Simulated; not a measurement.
**The substitutional impurity Sb_Br in ThBr4 (I4_1/amd) at charge −2**

Aim: the structure, spin and electronic states of Sb_Br in ThBr4 (I4_1/amd) with charge −2. The model is a cell of 40 host atoms with 1 Br taken out and 1 Sb put in.

Calculated with an electronic-structure code; plane-wave PAW DFT, PBEsol and r2SCAN; relaxation and single points of a defect supercell at fixed charge in a uniform background.

This is a report of a sequence of runs, with most program output left out.

## 1. Starting point

The cell holds 40 atoms: 8 Th, 31 Br and 1 Sb. Cell: a = 11.932 Å, b = 11.932 Å, c = 12.582 Å, α = 58.2°, β = 58.2°, γ = 63.6°. It derives from ThBr4 (space group I4_1/amd). Nearest the centre at fractional (0.620, 0.305, 0.695): Sb11 at 0.00 Å, Th7 at 2.86 Å, Th4 at 3.06 Å, Br36 at 3.29 Å, Br24 at 3.38 Å, Br30 at 3.63 Å, Br19 at 3.63 Å, Br16 at 3.81 Å. The cell carries charge −2.

Known beforehand: the electronic dielectric constant, (4.86, 4.86, 4.38), and the static one, (12.44, 12.44, 7.43), from a response run on this crystal (DFPT, PBEsol) at that run's own cell.

The cell's shortest repeat is 11.9 Å.

## 2. Geometry, PBEsol

Random displacements of about 0.05 Å break the site symmetry at the start, so that the relaxation can reach a distorted minimum if there is one. Forces are taken at one point at (¼, ¼, ¼). The cell holds 2 electrons more than the neutral one, with a uniform background that keeps it neutral on the whole.

qm2.relax/input.yaml reads:

```yaml
crystal:
  lattice:
    - [0.0, 8.89666232, 7.95102083]
    - [8.89666232, 0.0, 7.95102083]
    - [8.89666232, 8.89666232, 0.0]
  atoms:
    - { symbol: Th, position: [0.125, 0.625, 0.875] }
    - { symbol: Th, position: [0.375, 0.875, 0.125] }
    - { symbol: Th, position: [0.625, 0.125, 0.375] }
    - { symbol: Th, position: [0.875, 0.375, 0.625] }
    - { symbol: Th, position: [0.0, 0.0, 0.0] }
    - { symbol: Th, position: [0.25, 0.25, 0.25] }
    - { symbol: Th, position: [0.5, 0.5, 0.5] }
    - { symbol: Th, position: [0.75, 0.75, 0.75] }
    - { symbol: Br, position: [0.12013514, 0.80525812, 0.19474188] }
    - { symbol: Br, position: [0.37013514, 0.05525812, 0.44474188] }
    - { symbol: Sb, position: [0.62013514, 0.30525812, 0.69474188] }
    - { symbol: Br, position: [0.87013514, 0.55525812, 0.94474188] }
    - { symbol: Br, position: [0.24513514, 0.43025812, 0.75486486] }
    - { symbol: Br, position: [0.49513514, 0.68025812, 0.00486486] }
    - { symbol: Br, position: [0.74513514, 0.93025812, 0.25486486] }
    - { symbol: Br, position: [0.99513514, 0.18025812, 0.50486486] }
    - { symbol: Br, position: [0.12986486, 0.44474188, 0.37013514] }
    - { symbol: Br, position: [0.37986486, 0.69474188, 0.62013514] }
    - { symbol: Br, position: [0.62986486, 0.94474188, 0.87013514] }
    - { symbol: Br, position: [0.87986486, 0.19474188, 0.12013514] }
    - { symbol: Br, position: [0.00486486, 0.81974188, 0.68025812] }
    - { symbol: Br, position: [0.25486486, 0.06974188, 0.93025812] }
    - { symbol: Br, position: [0.50486486, 0.31974188, 0.18025812] }
    - { symbol: Br, position: [0.75486486, 0.56974188, 0.43025812] }
    - { symbol: Br, position: [0.06974188, 0.25486486, 0.74513514] }
    - { symbol: Br, position: [0.31974188, 0.50486486, 0.99513514] }
    - { symbol: Br, position: [0.56974188, 0.75486486, 0.24513514] }
    - { symbol: Br, position: [0.81974188, 0.00486486, 0.49513514] }
    - { symbol: Br, position: [0.19474188, 0.87986486, 0.80525812] }
    - { symbol: Br, position: [0.44474188, 0.12986486, 0.05525812] }
    - { symbol: Br, position: [0.69474188, 0.37986486, 0.30525812] }
    - { symbol: Br, position: [0.94474188, 0.62986486, 0.55525812] }
    - { symbol: Br, position: [0.05525812, 0.37013514, 0.12986486] }
    - { symbol: Br, position: [0.30525812, 0.62013514, 0.37986486] }
    - { symbol: Br, position: [0.55525812, 0.87013514, 0.62986486] }
    - { symbol: Br, position: [0.80525812, 0.12013514, 0.87986486] }
    - { symbol: Br, position: [0.18025812, 0.99513514, 0.31974188] }
    - { symbol: Br, position: [0.43025812, 0.24513514, 0.56974188] }
    - { symbol: Br, position: [0.68025812, 0.49513514, 0.81974188] }
    - { symbol: Br, position: [0.93025812, 0.74513514, 0.06974188] }
  host:
    repeats: [1, 1, 1]
    atoms:
      - { symbol: Th, position: [0.125, 0.625, 0.875] }
      - { symbol: Th, position: [0.375, 0.875, 0.125] }
      # ... 38 more atoms of the perfect host
total_charge: -2
basis:
  ecutwfc: 420
  xc_grid: 2
hamiltonian:
  xc: pbesol
kpoints:
  mp_grid: { grid: [1, 1, 1], shift: [0.25, 0.25, 0.25] }
scf:
  occupations: { method: fixed }
  max_iter: 60
output:
  forces: true
  charged_corrections:
    epsilon: [4.86, 4.86, 4.38]
    static_epsilon: [12.44, 12.44, 7.43]
    defect_position: [0.620135, 0.305258, 0.694742]
relax:
  f_tol: 0.02
  max_steps: 80
  random_displacement: { amplitude: 0.05, seed: 1492 }
checkpoint:
  write: "../qm2.relax.run"
  compress: false
  write_wavefunctions: true
  write_every: 100000
```

Run with:

```console
dft run input.yaml --threads 4 --pin off --max-ram 7536MiB --backend cpu --events-out ev --progress --plain --runs-dir out
```

It took 69 s on 4 threads of Arm Neoverse V2, shared host; peak memory 1.8 GiB.

Relaxation path:

```csv
step,energy less that of the first step (eV),largest force component (eV/Å)
1,0.0000,0.7833
2,-0.4625,0.6030
3,-0.5895,0.1579
4,-0.6113,0.2798
5,-0.5917,0.2847
6,-0.6224,0.0359
7,-0.6240,0.0135
```

Relaxation step 5 was tried and not accepted.

The atoms that moved most (Å, from the sites as typed, ahead of the random displacement, the mean shift of all atoms taken out):

```csv
atom,dx,dy,dz,length
Th4,0.005,-0.135,-0.224,0.262
Br36,0.030,0.171,-0.160,0.236
Br13,0.043,-0.210,-0.040,0.218
Sb11,-0.007,0.071,-0.205,0.217
Br38,-0.044,-0.199,-0.037,0.207
Br39,0.068,0.156,0.034,0.173
Br26,-0.160,-0.006,0.010,0.160
Br28,0.155,-0.008,0.009,0.155
```

Final coordinates:

```xyz
40
Lattice="0.0000 8.8967 7.9510 8.8967 0.0000 7.9510 8.8967 8.8967 0.0000" Properties=species:S:1:pos:R:3 pbc="T T T"
Th   13.3246    8.8971    5.9841
Th    8.9042    4.4846    9.9473
Th    4.4834    8.8923    5.9829
Th    8.9089   13.2101    9.7099
Th    0.0053    0.0338    0.0515
Th    4.4650    4.4526    3.9641
Th    8.9035    9.0078    7.9898
Th   13.3398   13.3515   11.9203
Br    8.9251    2.8225    7.3810
Br    4.3158    7.2594    3.3967
Sb    8.8978   11.7695    7.1480
Br   13.4949   16.1562   11.3515
Br   10.5947    8.6872    5.3255
Br    6.1131    4.3365    9.3219
Br   10.5771    9.0416   13.3529
Br    6.0381   13.4725    9.3694
Br    7.2127    4.3604    4.5880
Br   11.7494    8.8674    8.5325
Br   16.1385   13.4072   12.5015
Br    2.8134    8.8867    8.5768
Br   13.3468    6.0873    6.5598
Br    8.9043   10.5630    2.6398
Br    4.4564    6.0838    6.5560
Br    8.9037   10.5009   10.5932
Br    8.8927    7.1937    2.4958
Br   13.1932   11.6927    6.5618
Br    8.9195    7.2251   10.6260
Br    4.6108   11.6901    6.5604
Br   14.9919    8.9006    8.5762
Br    1.6673    4.4773    4.5474
Br    6.0581    8.8634    8.5325
Br   10.5885   13.2776   12.5336
Br    4.4370    1.6429    3.3842
Br    8.8903    6.0904    7.4205
Br   13.3590   10.5427   11.3367
Br    8.9341   15.1631    7.1927
Br   11.6967    4.3654    9.3215
Br    7.2138    8.6980    5.3280
Br   11.7740   13.5010    9.3743
Br    7.2339    9.0309   13.3587
```

The largest force component ends at 0.0135 eV/Å, within the tolerance of 0.02 eV/Å. The energy fell by 0.62 eV, counted from the randomly displaced start.

Neighbours of Sb11 at the end:

```
atom  distance (Å)
 Th7         2.887
 Th4         2.939
Br36         3.394
Br30         3.480
Br19         3.489
Br24         3.671
Br38         3.947
Br13         3.963
Br16         4.002
```

## 3. Single point

This run also reports how far each state near the gap is spread.

qm2.point/input.yaml reads:

```yaml
crystal:
  checkpoint: "../qm2.relax.run"
  host: checkpoint
total_charge: -2
basis:
  ecutwfc: 420
  xc_grid: 2
hamiltonian:
  xc: pbesol
kpoints:
  mp_grid: { grid: [1, 1, 1], shift: [0.25, 0.25, 0.25] }
scf:
  occupations: { method: fixed }
  max_iter: 60
output:
  forces: true
  eigenvalues: true
  charged_corrections:
    epsilon: [4.86, 4.86, 4.38]
    static_epsilon: [12.44, 12.44, 7.43]
    defect_position: [0.620135, 0.305258, 0.694742]
  eigenstates: { localisation: true }
  populations: true
checkpoint:
  read: "../qm2.relax.run"
  write: "../qm2.point.run"
  compress: false
  write_wavefunctions: false
  write_every: 100000
```

The job ended after 11 s (4 threads; peak memory 1.7 GiB; 40 s of CPU time).

From eigenstates.tsv, first k-point; energies on the run's zero. The participation number counts the atoms that a state is spread over, of 40; bands count from 0.

| spin | band | energy (eV) | occupation | participation | largest share on | share |
| --- | --- | --- | --- | --- | --- | --- |
| both | 159 | 4.252 | 2.00 | 17.3 | Br25 | 0.14 |
| both | 160 | 4.312 | 2.00 | 13.9 | Br16 | 0.16 |
| both | 161 | 4.517 | 2.00 | 28.6 | Br32 | 0.07 |
| both | 162 | 6.319 | 2.00 | 3.3 | Sb11 | 0.52 |
| both | 163 | 6.594 | 2.00 | 3.2 | Sb11 | 0.53 |
| both | 164 | 6.798 | 2.00 | 3.8 | Sb11 | 0.48 |
| both | 165 | 7.700 | 0.00 | 8.4 | Th1 | 0.20 |
| both | 166 | 7.758 | 0.00 | 7.1 | Th3 | 0.25 |
| both | 167 | 7.773 | 0.00 | 7.9 | Th3 | 0.20 |
| both | 168 | 7.788 | 0.00 | 6.7 | Th1 | 0.25 |
| both | 169 | 7.792 | 0.00 | 6.7 | Th1 | 0.26 |

Under PBEsol at one point at (¼, ¼, ¼), the highest filled state is spread over 4 of 40 atoms, and the lowest empty one, 0.90 eV above it, is spread over 8 of 40 atoms.

Valence electrons by atom (Löwdin), nearest atoms first, with the excess over far atoms of the same element, which can also hold differences between inequivalent host sites (the log counts sites from 0):

| atom | distance from the centre (Å) | electrons | excess |
| --- | --- | --- | --- |
| Sb11 | 0.22 | 15.263 | - |
| Th7 | 2.76 | 11.772 | 0.135 |
| Th4 | 2.80 | 11.729 | 0.091 |
| Br24 | 3.45 | 7.073 | -0.043 |
| Br36 | 3.47 | 7.077 | -0.039 |
| Br30 | 3.67 | 7.061 | -0.055 |
| Br19 | 3.68 | 7.065 | -0.051 |
| Br16 | 3.92 | 7.103 | -0.014 |

## 4. Single point, r2SCAN

r2SCAN on the same structure is run to see how far the result rests on the functional, though not on the errors that semilocal functionals share. This run also reports how far each state near the gap is spread.

qm2.r2scan/input.yaml reads:

```yaml
crystal:
  checkpoint: "../qm2.relax.run"
  host: checkpoint
total_charge: -2
basis:
  ecutwfc: 500
  xc_grid: 2
hamiltonian:
  xc: r2scan
kpoints:
  mp_grid: { grid: [1, 1, 1], shift: [0.25, 0.25, 0.25] }
scf:
  occupations: { method: fermi_dirac, width: 0.01 }
  max_iter: 60
output:
  forces: true
  eigenvalues: true
  charged_corrections:
    epsilon: [4.86, 4.86, 4.38]
    static_epsilon: [12.44, 12.44, 7.43]
    defect_position: [0.620135, 0.305258, 0.694742]
  eigenstates: { localisation: true }
  populations: true
checkpoint:
  write: "../qm2.r2scan.run"
  compress: false
  write_wavefunctions: false
  write_every: 100000
```

It took 32 s on 4 threads; peak memory 2.6 GiB; 2.1 min of CPU time.

Under r2SCAN at one point at (¼, ¼, ¼) the largest force component on this structure is 0.18 eV/Å, so it isn't at rest in these settings.

Under r2SCAN at one point at (¼, ¼, ¼), the highest filled state is spread over 3 of 40 atoms, and the lowest empty one, 1.10 eV above it, is spread over 7 of 40 atoms.

From the caveats of place-levels on the PBEsol run of this state at one point at (¼, ¼, ¼), each cut to its opening words:

- charge −2: it parts from the run at its places by a charge that spreads by about 1.9 Å along one vector (1.7 Å or more is wide), by its potential at epsilon [4.86, 4.86, [...]

## 5. Results

```json
{
  "charge": "−2",
  "total moment": "none, the run has no spin polarisation",
  "energy gained in the first finished relaxation of this state as set up": "0.62 eV, from the randomly displaced start",
  "largest displacement from the ideal sites (PBEsol)": "0.26 Å",
  "neighbours of Sb11 (PBEsol)": "Th 2.89, Th 2.94, Br 3.39, Br 3.48, Br 3.49, Br 3.67 Å",
  "move of Sb11 off its site": "0.22 Å",
  "highest filled state at the first k-point (PBEsol, one point at (¼, ¼, ¼))": "spread over 4 of 40 atoms",
  "lowest empty state at the first k-point (PBEsol, one point at (¼, ¼, ¼))": "0.90 eV above it, spread over 8 of 40 atoms",
  "highest filled state at the first k-point (r2SCAN, one point at (¼, ¼, ¼))": "spread over 3 of 40 atoms",
  "lowest empty state at the first k-point (r2SCAN, one point at (¼, ¼, ¼))": "1.10 eV above it, spread over 7 of 40 atoms"
}
```

**Reading.** At charge −2 the cell relaxes by 0.62 eV from its start (a figure that depends in part on that start) in its first finished relaxation; after the last one (PBEsol) atoms stand up to 0.26 Å from the ideal sites; at the first k-point (PBEsol, one point at (¼, ¼, ¼)) the highest filled state is spread over 4 of 40 atoms and the lowest empty one lies 0.90 eV above it. place-levels (PBEsol) holds charge −2 at 0 μB (lowest) and 2 μB (0.75 eV over the lowest), and puts (−1/−2) at 2.57 eV above the valence top, with a gap of 2.91 eV. The energy fell by 0.624 eV from the randomly displaced start; against the sites as typed, Th4 ends farthest off, by 0.26 Å, once the mean shift is taken out. Against a neutral run at the same places, place-levels reads the difference in charge as wide (1.88 Å where it is widest against the cell, wide from 1.71 Å); the carrier so read can be that of either run. Keep in mind (PBEsol results): one k-point off the zone centre stands for the whole zone; PBEsol makes the gap too small and tends to spread out bound carriers; spin–orbit coupling, which can matter with heavy atoms, is left out.

[Logs are printed without paths, hosts, clocks, repeated set-up lines and the standing remarks that a program may print on its own settings, such as how far it seeks lower states.]

[Hosts, paths, dates, database ids (printed as entryN), source tags and the programs' standing remarks are cut or masked in the printed files.]

[A defect's name tells the site on which it was built; relaxed atoms can leave that site.]

[For some hosts the program warned that the k-mesh of the response run may be too coarse for force constants and the static dielectric constant; such warnings are not shown here.]
